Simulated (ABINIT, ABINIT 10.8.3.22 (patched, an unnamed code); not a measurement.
# LiF (P6_3mc): G0W0 on several meshes in ABINIT

How does the mesh move the gap of LiF (P6_3mc)?

Calculated with ABINIT 10.8.3.22 (patched build); LDA and many-body steps on it, plane waves.

## 1. Set-up

Symmetry: P6_3mc, No. 186, hexagonal system. The conventional cell has a = 3.061 Å, b = 3.061 Å, c = 4.807 Å, α = 90.00°, β = 90.00°, γ = 120.00°. Nearest to Li lie 4 F at 1.85 to 1.86 Å. Nearest to F lie 4 Li at 1.85 to 1.86 Å. Farther neighbours and most contacts between anions are not listed.

The cell and positions are those that the Materials Project relaxed with its own functionals (PBE, PBE+U or r2SCAN), kept fixed. This is not the form that LiF usually takes at ambient conditions.

## 2. Empty states on the mesh, 3×3×2 mesh, 79 bands

This step: ABINIT 10.8.3.22 (patched build); DFT, LDA, plane waves, norm-conserving pseudopotentials.

The sums over transitions need many empty states on a uniform mesh; this step solves for them.

File run.abi:

```
acell 3*1.0 Angstrom
rprim 
  3.060939817494 -0.000000000024 0.000000000000
  -1.530469908727 2.650851641417 0.000000000000
  0.000000000000 0.000000000000 4.807324570000
ntypat 2
znucl 3 9
natom 4
typat 1 1 2 2
xred 
  0.333333333333 0.666666666667 0.381154260000
  0.666666666667 0.333333333333 0.881154260000
  0.333333333333 0.666666666667 0.993843740000
  0.666666666667 0.333333333333 0.493843740000
pp_dirpath "pseudos"
pseudos "Li.upf, F.upf"
ecut 36
ngkpt 3 3 2
nshiftk 1
shiftk 0 0 0
kptopt 1
chksymbreak 0
iscf -2
irdden 1
istwfk *1
nband 79
nbdbuf 6
tolwfr 1e-09
nstep 60
prtvol 0
indata_prefix "in"
outdata_prefix "out"
tmpdata_prefix "tmp"
```

Command:

```
$ abinit run.abi > log
```

Numbers of over 12 decimals in the logs are rounded to 6 here.

What it wrote:

```text
.Version 10.8.3.22 of ABINIT. v10.8.2 released Aug 2026.

 Symmetries : space group P6_3 m c (#186); Bravais hP (primitive hexag.)
[... echo of the input left out ...]
== DATASET  1 ==================================================================
-   mpi_nproc: 1, omp_nthreads: -1 (-1 if OMP is not activated)

--- !DatasetInfo
iteration_state: {dtset: 1, }
dimensions: {natom: 4, nkpt: 6, mband: 79, nsppol: 1, nspinor: 1, nspden: 1, mpw: 2730, }
cutoff_energies: {ecut:  36.0, pawecutdg:  -1.0, }
[...]
2.32264    2.41494    2.41925    2.41925    2.45998    2.53575    2.53575    2.58187
   2.58187    2.60987    2.62481    2.62481    2.72038    2.72332    2.73037    2.73037
   2.77628    2.77628    2.79832    2.79832    2.88181    2.88185    2.90037
 prteigrs : prtvol=0 or 1, do not print more k-points.

== END DATASET(S) ==============================================================
================================================================================

 -outvars: echo values of variables after computation  --------
            nband          79
             nkpt           6
          spgroup         186
 [... the other variables as echoed above ...]

 Calculation completed.
```

Run time: 34 s. Hardware: 1 MPI rank of Intel Xeon Platinum 8259CL at 2.50GHz (Skylake/Cascade Lake), shared host; peak memory 0.08 GiB.

This step gave:

```yaml
gap: 7.629 eV
k_of_the_valence_top: 0, 0, 0
k_of_the_conduction_bottom: 0, 0, 0
least_direct_gap: 7.629 eV
k_points_computed: 6
lowest_point_of_the_top_converged_band_above_the_valence_top: 76.2283 eV
```

On this mesh the gap is 7.629 eV.

The density comes from a self-consistent run that is not shown.

## 3. Screening, 3×3×2 mesh, 35 bands, screening to 114.3 eV

The RPA dielectric matrix is built and inverted for each q.

This step: RPA screening on LDA, plane waves, norm-conserving pseudopotentials.

run.abi: that of step 2 with these lines changed.

```diff
@@ -22,10 +22,11 @@
 chksymbreak 0
-iscf -2
-irdden 1
 istwfk *1
-nband 79
-nbdbuf 6
-tolwfr 1e-09
-nstep 60
-prtvol 0
+occopt 1
+irdwfk 1
+optdriver 3
+nband 35
+ecuteps 4.2
+inclvkb 2
+awtr 1
+symchi 1
 indata_prefix "in"
```

Command:

```
$ abinit run.abi > log
```

What it wrote:

```text
.Version 10.8.3.22 of ABINIT. v10.8.2 released Aug 2026.

 Symmetries : space group P6_3 m c (#186); Bravais hP (primitive hexag.)
[... echo of the input left out ...]
== DATASET  1 ==================================================================
-   mpi_nproc: 1, omp_nthreads: -1 (-1 if OMP is not activated)

--- !DatasetInfo
iteration_state: {dtset: 1, }
dimensions: {natom: 4, nkpt: 6, mband: 35, nsppol: 1, nspinor: 1, nspden: 1, mpw: 2730, }
cutoff_energies: {ecut:  36.0, pawecutdg:  -1.0, }
electrons: {nelect:   2.00000000E+01, charge:   0.00000000E+00, occopt:   1.00000000E+00, tsmear:   1.00000000E-02, }

 SCREENING: Calculation of the susceptibility and dielectric matrices

 Based on a program developped by R.W. Godby, V. Olevano, G. Onida, and L. Reining.
 Incorporated in ABINIT by V. Olevano, G.-M. Rignanese, and M. Torrent.
.Using double precision arithmetic ; gwpc =  8

[... cell and pseudopotentials left out ...]
--------------------------------------------------------------------------------

 ==== K-mesh for the wavefunctions ====
 Number of points in the irreducible wedge :     6
[... list of points left out ...]
 Together with 12 symmetry operations and time-reversal symmetry
 yields    18 points in the full Brillouin Zone.

 ==== Q-mesh for the screening function ====
 Number of points in the irreducible wedge :     6
[... list of points left out ...]
 Together with 12 symmetry operations and time-reversal symmetry
 yields    18 points in the full Brillouin Zone.

 setmesh: FFT mesh size selected  =    20x   20x   36
          total number of points  =        14400

 vcoul_init : cutoff-mode = AUXILIARY_FUNCTION
 q-points for optical limit:   1
     1)      0.000010    0.000020    0.000030

- screening: taking advantage of time-reversal symmetry
- Maximum band index for partially occupied states nbvw = 10
- Remaining bands to be divided among processors   nbcw = 25
- Number of bands treated by each node ~25

 Number of electrons calculated from density =   20.0000; Expected =   20.0000
 average of density, n =  0.075978
 r_s =    1.4647
 omega_plasma =   26.5889 [eV]

 calculating chi0 at frequencies [eV] :
  1    0.000000E+00    0.000000E+00
  2    0.000000E+00    2.658891E+01

--------------------------------------------------------------------------------
  q-point number  1        q = ( 0.000000, 0.000000, 0.000000) [r.l.u.]
--------------------------------------------------------------------------------
[... chi0 elements left out ...]
 For q-point:  0.000010 0.000020 0.000030
  dielectric constant =   1.8577
  dielectric constant without local fields =   1.9371

  Average fulfillment of the sum rule on Im[epsilon] for q-point    1 :     32.74  [%]
[... wings left out ...]
  q-point number  2        q = ( 0.333333, 0.000000, 0.000000) [r.l.u.]
--------------------------------------------------------------------------------
[... chi0 elements left out ...]
  Average fulfillment of the sum rule on Im[epsilon] for q-point    2 :     40.65  [%]

 [... 4 further q-points ...]
```

It took 7.1 s on 1 MPI rank; peak memory 0.12 GiB.

Numbers from this step:

```yaml
eps_infinity_with_local_fields_on_this_mesh_along_the_program_s_q_direction: 1.858
the_same_without_local_fields: 1.937
plasma_frequency: 26.59 eV
plane_waves_in_the_screening_matrix: 111
```

Local fields lower ε∞ by 4 %. On a Γ-centred mesh this coarse the value itself is usually too large, while a short band sum pulls it down.

## 4. 3×3×2

The self-energy is evaluated for the states that the input lists, and the levels follow from it, in one-shot runs by the linearised quasiparticle equation.

This step: G0W0 on LDA, plane waves, norm-conserving pseudopotentials.

run.abi: that of step 3 with these lines changed.

```diff
@@ -25,8 +25,15 @@
 irdwfk 1
-optdriver 3
+optdriver 4
 nband 35
+gwcalctyp 0
+ecutsigx 36
+symsigma 1
+nkptgw 1
+kptgw 
+  0.0000000000 0.0000000000 0.0000000000
+bdgw 
+  8 12
 ecuteps 4.2
-inclvkb 2
-awtr 1
-symchi 1
+irdscr 1
+ppmodel 1
 indata_prefix "in"
```

Command:

```
$ abinit run.abi > log
```

What it wrote:

```text
.Version 10.8.3.22 of ABINIT. v10.8.2 released Aug 2026.

 Symmetries : space group P6_3 m c (#186); Bravais hP (primitive hexag.)
[... echo of the input left out ...]
== DATASET  1 ==================================================================
-   mpi_nproc: 1, omp_nthreads: -1 (-1 if OMP is not activated)

--- !DatasetInfo
iteration_state: {dtset: 1, }
dimensions: {natom: 4, nkpt: 6, mband: 35, nsppol: 1, nspinor: 1, nspden: 1, mpw: 2730, }
cutoff_energies: {ecut:  36.0, pawecutdg:  -1.0, }
electrons: {nelect:   2.00000000E+01, charge:   0.00000000E+00, occopt:   1.00000000E+00, tsmear:   1.00000000E-02, }

 SIGMA: Calculation of the GW corrections

 Based on a program developped by R.W. Godby, V. Olevano, G. Onida, and L. Reining.
 Incorporated in ABINIT by V. Olevano, G.-M. Rignanese, and M. Torrent.
.Using double precision arithmetic ; gwpc =  8

[... cell and pseudopotentials left out ...]
--------------------------------------------------------------------------------

 ==== K-mesh for the wavefunctions ====
 Number of points in the irreducible wedge :     6
[... list of points left out ...]
 Together with 12 symmetry operations and time-reversal symmetry
 yields    18 points in the full Brillouin Zone.

 ==== Q-mesh for screening function ====
 Number of points in the irreducible wedge :     6
[... list of points left out ...]
 Together with 12 symmetry operations and time-reversal symmetry
 yields    18 points in the full Brillouin Zone.

 vcoul_init : cutoff-mode = AUXILIARY_FUNCTION
 q-points for optical limit:   1
     1)      0.000010    0.000020    0.000030
 setmesh: FFT mesh size selected  =    27x   27x   50
          total number of points  =        36450

 Number of electrons calculated from density =   20.0000; Expected =   20.0000
 average of density, n =  0.075978
 r_s =    1.4647
 omega_plasma =   26.5889 [eV]

 === KS Band Gaps ===
  >>>> For spin  1
   Minimum direct gap =   7.6288 [eV], located at k-point      :   0.0000  0.0000  0.0000
   Fundamental gap    =   7.6288 [eV], Top of valence bands at :   0.0000  0.0000  0.0000
                                       Bottom of conduction at :   0.0000  0.0000  0.0000
 SIGMA fundamental parameters:
 PLASMON POLE MODEL  1
 number of plane-waves for SigmaX                 2719
 number of plane-waves for SigmaC and W            111
 number of plane-waves for wavefunctions          2719
 number of bands                                    35
 number of independent spin polarizations            1
 number of spinorial components                      1
 number of k-points in IBZ                           6
 number of q-points in IBZ                           6
 number of symmetry operations                      12
 number of k-points in BZ                           18
 number of q-points in BZ                           18
 number of frequencies for dSigma/dE                 9
 frequency step for dSigma/dE [eV]                0.25
 number of omega for Sigma on real axis              0
 max omega for Sigma on real axis  [eV]           0.00
 zcut for avoiding poles [eV]                     0.10

 EPSILON^-1 parameters (SCR file):
 dimension of the eps^-1 matrix on file            111
 dimension of the eps^-1 matrix used               111
 number of plane-waves for wavefunctions          2719
 number of bands                                    35
 number of q-points in IBZ                           6
 number of frequencies                               2
 number of real frequencies                          1
 number of imag frequencies                          1

 matrix elements of self-energy operator (all in [eV])

 Perturbative Calculation

--- !SelfEnergy_ee
iteration_state: {dtset: 1, }
kpoint     : [   0.000,    0.000,    0.000, ]
spin       : 1
KS_gap     :    7.629
QP_gap     :   12.226
Delta_QP_KS:    4.597
data: !SigmaeeData |
     Band     E0 <VxcDFT>   SigX SigC(E0)      Z dSigC/dE  Sig(E)    E-E0       E
        8  -2.904 -22.386 -30.091   4.774   0.826  -0.210 -24.809  -2.423  -5.326
        9  -2.904 -22.386 -30.091   4.774   0.826  -0.210 -24.809  -2.423  -5.326
       10  -2.751 -22.530 -30.170   4.807   0.826  -0.211 -24.870  -2.340  -5.091
       11   4.878  -9.847  -4.920  -2.420   0.900  -0.111  -7.591   2.257   7.134
       12   9.090 -12.247  -6.707  -2.269   0.885  -0.130  -9.352   2.894  11.984

== END DATASET(S) ==============================================================
================================================================================

 -outvars: echo values of variables after computation  --------
           etotal      0.0000000000E+00
            nband          35
             nkpt           6
          spgroup         186
 [... the other variables as echoed above ...]

 Calculation completed.
```

Wall time 3.3 s (1 MPI rank); peak memory 0.12 GiB.

This step gave:

```
G0W0 gap on the points computed              : 12.23 eV
starting gap on the mesh                     : 7.629 eV
k of the valence top                         : 0, 0, 0
k of the conduction bottom                   : 0, 0, 0
Z at the valence top                         : 0.826
Z at the conduction bottom                   : 0.9
least direct G0W0 gap on the computed points : 12.23 eV
```

The gap on the mesh goes from 7.63 eV to 12.23 eV, a correction of +4.60 eV.

## 5. Empty states on the mesh, 3×3×4 mesh, 39 bands

This step: DFT, LDA, plane waves, norm-conserving pseudopotentials.

run.abi: that of step 4 with these lines changed.

```diff
@@ -17,3 +17,3 @@
 ecut 36
-ngkpt 3 3 2
+ngkpt 3 3 4
 nshiftk 1
@@ -22,18 +22,10 @@
 chksymbreak 0
+iscf -2
+irdden 1
 istwfk *1
-occopt 1
-irdwfk 1
-optdriver 4
-nband 35
-gwcalctyp 0
-ecutsigx 36
-symsigma 1
-nkptgw 1
-kptgw 
-  0.0000000000 0.0000000000 0.0000000000
-bdgw 
-  8 12
-ecuteps 4.2
-irdscr 1
-ppmodel 1
+nband 39
+nbdbuf 4
+tolwfr 1e-09
+nstep 60
+prtvol 0
 indata_prefix "in"
```

Command:

```
$ abinit run.abi > log
```

What it wrote:

```text
.Version 10.8.3.22 of ABINIT. v10.8.2 released Aug 2026.

 Symmetries : space group P6_3 m c (#186); Bravais hP (primitive hexag.)
[... echo of the input left out ...]
== DATASET  1 ==================================================================
-   mpi_nproc: 1, omp_nthreads: -1 (-1 if OMP is not activated)

--- !DatasetInfo
iteration_state: {dtset: 1, }
dimensions: {natom: 4, nkpt: 9, mband: 39, nsppol: 1, nspinor: 1, nspden: 1, mpw: 2730, }
cutoff_energies: {ecut:  36.0, pawecutdg:  -1.0, }
[...]
0.61217    0.63686    0.76606    0.79111    0.79111    0.89303    0.89303    0.92429
   1.04621    1.04621    1.05123    1.13156    1.14260    1.14260    1.21148    1.27372
   1.37949    1.37949    1.52025    1.52025    1.56202    1.64023    1.64188
 prteigrs : prtvol=0 or 1, do not print more k-points.

== END DATASET(S) ==============================================================
================================================================================

 -outvars: echo values of variables after computation  --------
            nband          39
             nkpt           9
          spgroup         186
 [... the other variables as echoed above ...]

 Calculation completed.
```

Run time: 15 s. Hardware: 1 MPI rank; peak memory 0.07 GiB.

Numbers from this step:

- gap: 7.629 eV
- k of the valence top: 0, 0, 0
- k of the conduction bottom: 0, 0, 0
- least direct gap: 7.629 eV
- k points computed: 9
- lowest point of the top converged band, above the valence top: 38.75 eV

On this mesh the gap is 7.629 eV.

[end of part 1 of 2]

[Paths, hosts, dates, memory and timing lines, banners, echoed tables and standing remarks are left out of the program output.]

[Logs are printed without paths, hosts, clocks, repeated set-up lines and the standing remarks that a program may print on its own settings, such as how far it seeks lower states.]

[Runs of the session that timed out or met a known fault of the program may be left out.]

[Hosts, paths, dates, database ids (printed as entryN), source tags and the programs' standing remarks are cut or masked in the printed files.]

[G0W0 gaps are taken among the corrected bands and points alone; a level outside them can change the order at an edge.]

[Where the unnamed code stands beside ABINIT at settings called matched, ABINIT's density can come from a denser mesh and the files from another edition; pairs whose starting gaps differed by over 0.03 eV were left out, so agreement reads better than it is.]
